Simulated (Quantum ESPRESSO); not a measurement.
# The (111) face of fcc Sr (6-atom slab): surface electronic structure, part 2 of 2

Aim: the bands that angle-resolved photoemission would see on the (111) face of fcc Sr (6-atom slab), and the vacuum level.

Quantum ESPRESSO 7.5; DFT, PBE, plane waves, ultrasoft GBRV pseudopotentials, scalar-relativistic (the session's first sound run).

So far, work function, upper face (eV): step 7 (planar potential and vacuum level) 2.58.

## (8) Bands by layer (continued)

States with weight above 0.08 nearest the zero at K of the zone, within the window kept, -3.6 to 2.6 eV (levels that the program groups as degenerate share a row):

```csv
E (eV),"weight, total","weight, top","weight, middle"
-0.23,1.00,0.15,0.19
-0.19,2.00,0.14,0.44
-0.17,1.00,0.24,0.04
-0.08,2.00,0.28,0.08
0.09,1.00,0.15,0.50
0.09,2.00,0.27,0.44
0.34,2.00,0.23,0.10
0.54,1.00,0.23,0.09
0.67,1.00,0.20,0.20
0.83,2.00,0.29,0.54
```

States with weight above 0.08 nearest the zero at Γ of the zone, within the window kept, -3.6 to 2.6 eV (levels that the program groups as degenerate share a row):

```csv
E (eV),"weight, total","weight, top","weight, middle"
-1.85,1.00,0.18,0.15
-1.34,1.00,0.10,0.18
0.09,1.00,0.22,0.14
0.26,1.00,0.35,0.05
0.53,1.00,0.23,0.13
0.95,1.00,0.19,0.16
1.42,1.00,0.18,0.16
1.92,1.00,0.15,0.08
2.12,2.00,0.50,0.22
2.16,2.00,0.75,0.05
```

States with weight above 0.08 nearest the zero at M of the zone, within the window kept, -3.6 to 2.6 eV (levels that the program groups as degenerate share a row):

```
E (eV)  weight, total  weight, top  weight, middle
 -0.83           1.00         0.14            0.20
 -0.70           1.00         0.15            0.26
 -0.65           1.00         0.27            0.02
 -0.64           1.00         0.17            0.15
  0.04           1.00         0.08            0.28
  0.13           1.00         0.20            0.07
  0.27           1.00         0.21            0.11
  0.36           1.00         0.10            0.09
  0.37           1.00         0.01            0.39
  0.60           2.00         0.97            0.00
```

## (9) With spin–orbit coupling: self-consistent run

This step: DFT, PBE, plane waves, norm-conserving PseudoDojo pseudopotentials, with spin-orbit coupling (Quantum ESPRESSO 7.5).

Spin–orbit coupling splits and shifts levels of heavy atoms, so the bands are solved again with spinors.

Input file scf.in:

```
&control
  calculation = 'scf'
  prefix = 'pes'
  outdir = './tmp'
  pseudo_dir = './pp'
  tprnfor = .true.
/
&system
  ibrav = 0
  nat = 6
  ntyp = 1
  ecutwfc = 68.0
  ecutrho = 272.0
  occupations = 'smearing'
  nbnd = 96
  smearing = 'fd'
  degauss = 0.00367
  noncolin = .true.
  lspinorb = .true.
/
&electrons
  conv_thr = 3.6e-08
  mixing_beta = 0.3
  electron_maxstep = 120
  mixing_mode = 'local-TF'
/
ATOMIC_SPECIES
Sr 87.6200 Sr.upf
CELL_PARAMETERS angstrom
 4.302532440 0.000000000 0.000000000
 2.151266220 3.726100660 0.000000000
 0.000000000 0.000000000 33.565015060
ATOMIC_POSITIONS crystal
Sr 0.000000000 0.000000000 0.755636140
Sr 0.333333330 0.333333330 0.655598140
Sr 0.666666670 0.666666670 0.552331320
Sr 1.000000000 0.000000000 0.447668680
Sr 0.333333330 0.333333330 0.344401860
Sr 0.666666670 0.666666670 0.244363860
K_POINTS automatic
12 12 1 0 0 0
```

Run with:

```sh
$ OMP_NUM_THREADS=1 mpirun -n 4 pw.x -nk 4 -in scf.in > scf.out
```

It took 16 min on 4 MPI ranks of Intel Xeon Platinum 8488C (Sapphire Rapids), shared host; 62 min of CPU time.

Numbers from this step:

```yaml
free_energy: -5588.8494 eV
fermi_energy: 2.243 eV
```

## (10) With spin–orbit coupling: planar potential

Input file pp.in:

```
&inputpp
  prefix = 'pes'
  outdir = './tmp'
  filplot = 'v.dat'
  plot_num = 11
/
```

Input file average.in:

```
1
v.dat
1.0
400
3
3.779
```

Run with:

```sh
$ OMP_NUM_THREADS=1 pp.x -in pp.in > pp.out
$ OMP_NUM_THREADS=1 average.x < average.in > average.out
```

Elapsed: 3.9 s, on 1 MPI rank.

This step gave:

| Item | Value |
| --- | --- |
| work function, upper face | 2.584 eV |
| work function, lower face | 2.584 eV |

The planar mean, electrostatic potential oscillates, so the rows of the table below give means over windows of 3.44 Å about each position, cut where the curve ends. Its maxima inside the range that stand out by 2 % of the span (Å: eV): 9.9: 1.38, 13.3: 1.54, 16.8: 1.64, 20.3: 1.54, 23.7: 1.38. Its minima: 8.2: -15.8, 11.6: -15.6, 15.0: -15.7, 18.5: -15.7, 22.0: -15.6, 25.3: -15.8.

From the Fermi level. Table of planar mean, electrostatic potential by z; means over each step:

```
z (Å)  planar mean, electrostatic potential (eV)
 1.72                                       2.58
 5.16                                       2.19
 8.60                                      -4.39
12.04                                      -4.16
15.48                                      -4.17
18.92                                      -4.20
22.36                                      -4.20
25.80                                      -4.35
29.24                                       2.49
32.68                                       2.58
```

## (11) With spin–orbit coupling

Input file bands.in:

```
&control
  calculation = 'bands'
  prefix = 'pes'
  outdir = './tmp'
  pseudo_dir = './pp'
  verbosity = 'high'
/
&system
  ibrav = 0
  nat = 6
  ntyp = 1
  ecutwfc = 68.0
  ecutrho = 272.0
  occupations = 'smearing'
  nbnd = 96
  smearing = 'fd'
  degauss = 0.00367
  noncolin = .true.
  lspinorb = .true.
/
&electrons
  conv_thr = 3.6e-08
  mixing_beta = 0.3
  electron_maxstep = 120
  mixing_mode = 'local-TF'
  diago_full_acc = .true.
/
ATOMIC_SPECIES
Sr 87.6200 Sr.upf
CELL_PARAMETERS angstrom
 4.302532440 0.000000000 0.000000000
 2.151266220 3.726100660 0.000000000
 0.000000000 0.000000000 33.565015060
ATOMIC_POSITIONS crystal
Sr 0.000000000 0.000000000 0.755636140
Sr 0.333333330 0.333333330 0.655598140
Sr 0.666666670 0.666666670 0.552331320
Sr 1.000000000 0.000000000 0.447668680
Sr 0.333333330 0.333333330 0.344401860
Sr 0.666666670 0.666666670 0.244363860
K_POINTS crystal
61
 0.66666667 0.33333333 0.00000000 1
 0.63333333 0.31666667 0.00000000 1
 0.60000000 0.30000000 0.00000000 1
 0.56666667 0.28333333 0.00000000 1
 0.53333333 0.26666667 0.00000000 1
 0.50000000 0.25000000 0.00000000 1
 ! [... 53 more points ...]
 0.65833333 0.31666667 0.00000000 1
 0.66666667 0.33333333 0.00000000 1
```

Run with:

```sh
$ OMP_NUM_THREADS=1 mpirun -n 4 pw.x -nk 4 -in bands.in > bands.out
```

The job ended after 14 min (4 MPI ranks).

The run was cut off at its time limit.

## (12) Summary of results

```json
{
  "work function": "2.58 eV",
  "states held at the top": "0.60 eV at M (49 % on each face); 1.19 eV at K (39 % on each face); 1.23 eV at K (37 % on each face); 2.16 eV at Γ (37 % on each face)"
}
```

The Fermi level of the (111) face of fcc Sr (6-atom slab) lies 2.58 eV below the vacuum. 6 levels of weight over 0.3 between −3.0 and 2.6 eV at the labelled points keep to the outer layers (over 36 % in the top region, under 6 % in the middle), as surface states do (in so thin a slab a quantum-well level with a node in the middle can look the same); of these the nearest to the zero is at 0.60 eV (M), an empty state that only inverse or two-photon photoemission would see. Small or evenly spaced maxima in the DOS and spectra can be ripples of the k-mesh or the slab's few quantum-well levels.

[Logs are printed without paths, hosts, clocks, repeated set-up lines and the standing remarks that a program may print on its own settings, such as how far it seeks lower states.]

[Hosts, paths, dates, database ids (printed as entryN), source tags and the programs' standing remarks are cut or masked in the printed files.]

[Maps of the electrostatic potential energy from the unnamed code leave out the sawtooth potential of an applied field or a dipole correction, so their vacuum need not be flat; work functions include it.]
